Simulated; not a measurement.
## Bi2Te2Se (R-3m): the r2SCAN gap against the k mesh of the density

How far can the k mesh of the density be lowered for the gap of Bi2Te2Se (R-3m)?

Program: an electronic-structure code. Level of theory: DFT, r2SCAN, plane waves, PAW. Results are calculated unless marked as measured.

Most raw output is cut from this account.

## Step 1: Starting point

It takes space group R-3m (No. 166, trigonal). The conventional cell has a = 4.293 Å, b = 4.293 Å, c = 29.995 Å, α = 90.00°, β = 90.00°, γ = 120.00°. Nearest to Bi lie 3 Te at 3.03 Å and 3 Se at 3.08 Å. Te has 3 Bi at 3.03 Å nearest. Nearest to Se lie 6 Bi at 3.08 Å. Farther neighbours and most contacts between anions are not listed.

Geometry: measured lattice cell, ions relaxed with r2SCAN; the structure entry is the Materials Project's. The runs that relaxed it are not among those shown. Spin-orbit coupling is left out unless a step names it. The default PAW set here is soft_2. Its files were made with PBE.

## Step 2: k mesh of the density: 2×2×2

File input.yaml:

```yaml
crystal:
  lattice:
    - [2.1467, 1.239398, 9.998467]
    - [-2.1467, 1.239398, 9.998467]
    - [0.0, -2.478796, 9.998467]
  atoms:
    - { symbol: Bi, position: [0.6057406909, 0.6057406909, 0.6057406909] }
    - { symbol: Bi, position: [0.3942593091, 0.3942593091, 0.3942593091] }
    - { symbol: Te, position: [0.214151186, 0.214151186, 0.214151186] }
    - { symbol: Te, position: [0.785848814, 0.785848814, 0.785848814] }
    - { symbol: Se, position: [0.0, 0.0, 0.0] }
kpoints:
  mp_grid: { grid: [2, 2, 2] }
  band_path:
    path:
      - [0.0, 0.0, 0.0]
      - [0.5, 0.5, 0.5]
      - [0.82308946, 0.17691054, 0.5]
      - [0.49999998, -0.1769105, 0.17691052]
      - [0.49999999, 2.0e-08, -1.0e-08]
      - [0.33845524, -0.33845524, 0.0]
      - [0.66154472, 2.0e-08, 0.33845526]
      - [0.49999998, 1.0e-08, 0.50000001]
    npoints: 1
hamiltonian:
  xc: r2scan
scf:
  occupations: { method: fixed }
  n_extra_bands: 5
output:
  eigenvalues: true
  forces: true
  stress: true
```

On the command line:

```
$ dft run input.yaml --threads 3 --pin off --max-ram 92160MiB --backend cuda --events-out ev --progress --plain --runs-dir out --devices 1 --max-vram 13GiB
```

Elapsed: 9.7 s, on 1 × NVIDIA H100 80GB HBM3 (shared by 6 runs) with 3 threads of AMD EPYC 7R13 (Zen 3), shared host; peak memory 1.2 GiB.

This step gave:

```
pressure             : 4.150 GPa
gap                  : 0.3534 eV
valence top at       : Γ
conduction bottom at : Γ
least direct gap     : 0.3534 eV
```

The gap is direct, at Γ.

## Step 3: k mesh of the density: 4×4×4

Edit input.yaml of step 2 so:

```diff
@@ -12,3 +12,3 @@
 kpoints:
-  mp_grid: { grid: [2, 2, 2] }
+  mp_grid: { grid: [4, 4, 4] }
   band_path:
@@ -33 +33,5 @@
   stress: true
+  write_density: true
+  write_potential: true
+  elf: true
+  volumetric_format: npy
```

Elapsed: 11 s, on 1 × NVIDIA H100 80GB HBM3 (shared by 6 runs) with 3 threads; peak memory 1.3 GiB.

This step gave:

```yaml
pressure: 1.904 GPa
gap: 0.3593 eV
valence_top_at: Γ
conduction_bottom_at: Γ
least_direct_gap: 0.3593 eV
```

The gap is 0.359 eV, +0.006 eV from the run before at this level.

## Step 4: k mesh of the density: 6×6×6 (the default)

input.yaml, the sections that differ from step 3:

```yaml
kpoints:
  mp_grid: { grid: [6, 6, 6] }
  band_path:
    path:
      - [[0.0, 0.0, 0.0], [0.5, 0.5, 0.5], [0.82308946, 0.17691054, 0.5]]
      - [[0.49999998, -0.1769105, 0.17691052], [0.49999999, 2.0e-08, -1.0e-08], [0.0, 0.0, 0.0], [0.33845524, -0.33845524, 0.0]]
      - [[0.66154472, 2.0e-08, 0.33845526], [0.49999998, 1.0e-08, 0.50000001], [0.0, 0.0, 0.0]]
    npoints: 10
scf:
  occupations: { method: fermi_dirac, width: 0.02 }
  n_extra_bands: 5
# crystal, hamiltonian, output: as in step 3
```

It took 22 s on 1 × NVIDIA H100 80GB HBM3 (shared by 6 runs) with 3 threads; peak memory 1.3 GiB.

This step gave:

| Quantity | Value |
| --- | --- |
| pressure | 1.918 GPa |
| gap | 0.3576 eV |
| valence top at | Γ |
| conduction bottom at | Γ |
| least direct gap | 0.3576 eV |

The gap is 0.358 eV, −0.002 eV from the run before at this level.

## Step 5: k mesh of the density: 10×10×10

input.yaml, the sections that differ from step 4:

```yaml
kpoints:
  mp_grid: { grid: [10, 10, 10] }
  band_path:
    path:
      - [0.0, 0.0, 0.0]
      - [0.5, 0.5, 0.5]
      - [0.82308946, 0.17691054, 0.5]
      - [0.49999998, -0.1769105, 0.17691052]
      - [0.49999999, 2.0e-08, -1.0e-08]
      - [0.33845524, -0.33845524, 0.0]
      - [0.66154472, 2.0e-08, 0.33845526]
      - [0.49999998, 1.0e-08, 0.50000001]
    npoints: 1
scf:
  occupations: { method: fixed }
  n_extra_bands: 5
output:
  eigenvalues: true
  forces: true
  stress: true
# crystal, hamiltonian: as in step 4
```

Run time: 39 s. Hardware: 1 × NVIDIA H100 80GB HBM3 (shared by 6 runs) with 3 threads; peak memory 1.2 GiB.

This step gave:

- pressure: 1.942 GPa
- gap: 0.3558 eV
- valence top at: Γ
- conduction bottom at: Γ
- least direct gap: 0.3558 eV

The gap is 0.356 eV, −0.002 eV from the run before at this level.

## Step 6: The series

Differences are against the last row; a negative gap means that bands overlap, and a run with a band path holds that path's time. Times are wall times on 1 × NVIDIA H100 80GB HBM3 (shared by 6 runs) with 3 threads of AMD EPYC 7R13 (Zen 3), shared host, good to a factor of about two.

```tsv
k mesh of the density	gap (eV)	direct gap (eV)	gap error (eV)	energy error (meV/atom)	irreducible k	time
2×2×2	0.353	0.353	−0.002	+225.2	4	9.7 s
4×4×4	0.359	0.359	+0.004	−0.4	13	11 s
6×6×6	0.358	0.358	+0.002	−0.7	32	22 s
10×10×10	0.356	0.356	+0.000	+0.0	116	39 s
```

## Step 7: Results

| Property | Result |
| --- | --- |
| 2×2×2 | 0.353 eV |
| 4×4×4 | 0.359 eV |
| 6×6×6 | 0.358 eV |
| 10×10×10 | 0.356 eV |

In words: The gap holds to 0.02 eV from 2×2×2 on, the cheapest setting tried. At 2×2×2 the gap is off by −0.002 eV and the energy by +225 meV/atom. The gap is read over the mesh and added points near the edges, so meshes differ mainly through the density and, for a hybrid, the exchange operator.

[Paths, hosts, dates, memory and timing lines, banners, echoed tables and standing remarks are left out of the program output.]

[Logs are printed without paths, hosts, clocks, repeated set-up lines and the standing remarks that a program may print on its own settings, such as how far it seeks lower states.]

[Runs of the session that timed out or met a known fault of the program may be left out.]

[Cells called generated may have been cut or substituted from an entry of the Crystallography Open Database or the Materials Project.]

[Hosts, paths, dates, database ids (printed as entryN), source tags and the programs' standing remarks are cut or masked in the printed files.]
